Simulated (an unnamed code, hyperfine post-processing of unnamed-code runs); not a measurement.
# Hyperfine shifts in VOF2 from spin-polarised DFT, part 2 of 2

Aim: the shifts that the unpaired electrons of V give to the NMR lines of 19F and 17O in VOF2 at 330 K.

DFT, PBEsol+U, plane-wave PAW, default files, collinear spin, scalar-relativistic.

So far. Step 2 (All moments parallel): Spin density in the ab plane at fractional z = 0.247, with atoms of F and O within 0.2 Å of it.

In doubt: where a d or f shell is part filled, a hybrid can land on a higher state (unnamed code), so the values of those runs are not to be relied on.

## (3) One ion reversed at a time

Above the ordering point the moments are not free: their couplings set the Weiss constant, which scales every shift. Reversing one ion measures these couplings, and shows at once how much of each shift that ion sends.

File input.yaml:

```yaml
crystal:
  lattice:
    - [5.1116853964, 0.0, 0.0]
    - [2.5100840461, 4.4550846025, 0.0]
    - [2.5342547796, 1.4764031182, 4.3961159748]
  atoms:
    - { symbol: V, position: [0.4827007974, 0.4656640532, 0.5259047355], spin: -0.7 }
    - { symbol: V, position: [0.9656986247, 0.9827180374, 0.0260887858], spin: 0.7 }
    - { symbol: F, position: [0.7372129721, 0.3564661237, 0.7640030936] }
    - { symbol: F, position: [0.1545493318, 0.7860261914, 0.7151590899] }
    - { symbol: F, position: [0.8574214415, 0.2380944294, 0.2631053322] }
    - { symbol: F, position: [0.2870574354, 0.655749769, 0.2141641657] }
    - { symbol: O, position: [0.3251181124, 0.1901764075, 0.7449195801] }
    - { symbol: O, position: [0.6902402896, 0.8251039984, 0.2466572122] }
magnetization:
  spin_polarized: true
kpoints:
  mp_grid: { grid: [5, 5, 5] }
scf:
  lower_state_search: "off"
  occupations: { method: fermi_dirac, width: 0.02 }
hamiltonian:
  xc: pbesol
  hubbard: [{ species: V, l: d, u_eff: 3.25 }]
output:
  efg:
    contact_densities: true
    quadrupole_moments_barn: { V: -0.052, O: -0.02558 }
  forces: false
```

On the command line:

```
dft run input.yaml --threads 4 --pin off --max-ram 8192MiB --backend cpu --events-out ev --progress --plain --runs-dir out
```

Output:

```text
[a pick of lines, long numbers rounded; other set-up, energy and force rows are left out]
[...]
atom   1  V  V_zz =    +0.227027   η = 0.5384   by run symmetry: allowed   C_q = -0.2855 MHz
[...]
atom   2  V  V_zz =    +0.242197   η = 0.5905   by run symmetry: allowed   C_q = -0.3045 MHz
[...]
atom   3  F  V_zz =   +11.585138   η = 0.3502   by run symmetry: allowed
[...]
atom   4  F  V_zz =   +12.498230   η = 0.0287   by run symmetry: allowed
[...]
atom   5  F  V_zz =   +11.549046   η = 0.3565   by run symmetry: allowed
[...]
atom   6  F  V_zz =   +12.510229   η = 0.0243   by run symmetry: allowed
[...]
atom   7  O  V_zz =    -0.579915   η = 0.4483   by run symmetry: allowed   C_q = +0.3587 MHz
[...]
atom   8  O  V_zz =    -0.583744   η = 0.4519   by run symmetry: allowed   C_q = +0.3611 MHz
[...]
Occupation matrices written to <dir>
```

Run time: 21 s. Hardware: 4 threads of Arm Neoverse V2, shared host; peak memory 0.74 GiB.

The parallel state has -10093.7415 eV at zero smearing. Each flip reverses one ion with all its periodic images. It gives an energy and, by half the change of the contact field, the share of that set of ions in each shift at 330 K (ppm; atoms of one site can get unlike shares):

| atom reversed | energy (eV) | change (meV) | F(1) | F(2) | O |
| --- | --- | --- | --- | --- | --- |
| V1 | -10093.7487 | -7.2 | -410 / -390 | -444 / -429 | -1780 / -224 |
| V2 | -10093.7487 | -7.2 | -411 / -388 | -444 / -430 | -1780 / -225 |

In mean-field theory Θ = ΔE (S + 1) / (6 S k_B), as a plain mean over the flips, not weighted by how often each ion occurs: Θ = -42 K. Couplings between an ion and its own images are missing, but in this cell they lie beyond the nearest magnetic neighbours. Θ = 0 is used for the shifts.

## (4) Other levels of theory

Spin transfer to the ligands hangs on how far the functional delocalises the open shell, so other levels show how much the fields depend on it.

Contact fields (T) with all moments parallel; times on 4 threads of Arm Neoverse V2, shared host. HSE06 ran on a 4×4×3 mesh, against 5×5×5 for the first row.

| level | moment (μB) | time | F(1) | F(2) | O |
| --- | --- | --- | --- | --- | --- |
| PBEsol +U V 3.25 eV | 2.00 | 34 s | -0.394 | -0.429 | -0.984 |
| PBEsol | 2.00 | 20 s | 0.230 | 0.148 | -0.706 |
| PBEsol +U V 2 eV | 2.00 | 20 s | -0.240 | -0.271 | -0.863 |
| HSE06 (in doubt) | 2.00 | 93 s | -0.0724 | -0.0877 | -1.41 |

## (5) Shifts at temperature

The shift is δ = B · g μB (S + 1) / (3 k_B (T − Θ)) with g = 2; at 330 K and Θ = 0 K one tesla gives 2035 ppm. The anisotropy is a sum over point dipoles on the V ions, scaled alike; on atoms bound to V, spin in their own p shell adds an anisotropy that this leaves out.

| site | nucleus | δ_iso (ppm) | with the calculated Θ | reduced anisotropy (ppm) | asymmetry |
| --- | --- | --- | --- | --- | --- |
| F(1) | 19F | -802 | -711 | 777 | 0.20 |
| F(2) | 19F | -873 | -775 | 869 | 0.13 |
| O | 17O | -2000 | -1780 | 1150 | 0.04 |

The reduced anisotropy is δ_zz − δ_iso, with zz the principal value farthest from δ_iso. The Weiss constant adds its own doubt: exchange couplings from semilocal functionals with a U can miss even their sign, and a Θ lower by 100 K would lower every shift by 23 %.

19F MAS at 9.4 T (376.7 MHz), 60 kHz, 330 K; contact and dipolar shift alone, no orbital or quadrupolar part; lines under 1.5 % of the strongest are left out. NMR lines, with heights relative to the strongest:

| position (ppm) | label | intensity |
| --- | --- | --- |
| -1510.0 | F(2) -4 | 6.4 |
| -1438.8 | F(1) -4 | 4.6 |
| -1350.7 | F(2) -3 | 34 |
| -1279.5 | F(1) -3 | 22 |
| -1191.4 | F(2) -2 | 100 |
| -1120.2 | F(1) -2 | 89 |
| -1032.2 | F(2) -1 | 79 |
| -961.0 | F(1) -1 | 100 |
| -872.9 | F(2) centre | 46 |
| -801.7 | F(1) centre | 53 |
| -713.6 | F(2) +1 | 13 |
| -642.4 | F(1) +1 | 15 |
| -554.4 | F(2) +2 | 46 |
| -483.2 | F(1) +2 | 54 |
| -395.1 | F(2) +3 | 33 |
| -323.9 | F(1) +3 | 34 |
| -235.8 | F(2) +4 | 28 |
| -164.6 | F(1) +4 | 22 |
| -76.6 | F(2) +5 | 12 |
| -5.4 | F(1) +5 | 7.6 |
| 82.7 | F(2) +6 | 4.5 |
| 153.9 | F(1) +6 | 2.3 |

17O MAS at 9.4 T (54.3 MHz), 60 kHz, 330 K; contact and dipolar shift alone, no orbital or quadrupolar part; lines under 1.5 % of the strongest are left out. Lines of the NMR spectrum (strongest = 100):

| position (ppm) | label | intensity |
| --- | --- | --- |
| -3108.5 | O -1 | 8.8 |
| -2003.1 | O centre | 100 |
| -897.7 | O +1 | 6.5 |
| 207.8 | O +2 | 1.7 |

## (6) What came out

| Property | Result |
| --- | --- |
| spin of V | 0.50 |
| Weiss constant, mean field (rough, not used) | -42 K |
| 19F contact shift at 330 K, Θ = 0 K | -802, -873 ppm |
| 17O contact shift at 330 K, Θ = 0 K | -2000 ppm |

At 330 K the V moments shift 19F on F(1) by -802 ppm, 19F on F(2) by -873 ppm and 17O on O by -2000 ppm, scaled with a pure Curie law. No measured Weiss constant is at hand, and the one from single flips is too rough to scale with, so the shifts are given for a pure Curie law; each 30 K of Θ would move them by about 9 %. The calculated Θ of -42 K would multiply them by 0.89. Over the levels shown that keep the moment and carry no mark, the field at F(1) runs from -0.394 T (PBEsol +U V 3.25 eV) to 0.230 T (PBEsol); among the sites in the table it changes sign at F(1) and F(2). On F(1) and F(2) the levels differ even in sign, so neither size nor sign of that shift is settled. 2 further runs of this session (trial settings, or flips that did not finish) are not shown. All this holds only well above the ordering temperature and the strongest exchange, neither of which is computed. The orbital (chemical) shift and the pseudocontact shift from g anisotropy are not included. The moment is taken as spin only; V in this state can carry an orbital part, which tends to lower the real effective moment. For anions bound to the magnetic ion the point-dipole anisotropy lacks the spin in their own p orbitals, and their lines are broad and relax fast. On F(1), F(2) and O total and valence fields differ by over a quarter of the total (by up to 1.9 times the total); that core part hangs on the functional and on the program's treatment of the cores, and where it exceeds the total neither size nor sign of the shift is settled. The dipole sum is for a spherical crystallite; bulk susceptibility, which broadens real lines, and quadrupolar couplings are left out.

[Logs are printed without paths, hosts, clocks, repeated set-up lines and the standing remarks that a program may print on its own settings, such as how far it seeks lower states.]

[Hosts, paths, dates, database ids (printed as entryN), source tags and the programs' standing remarks are cut or masked in the printed files.]
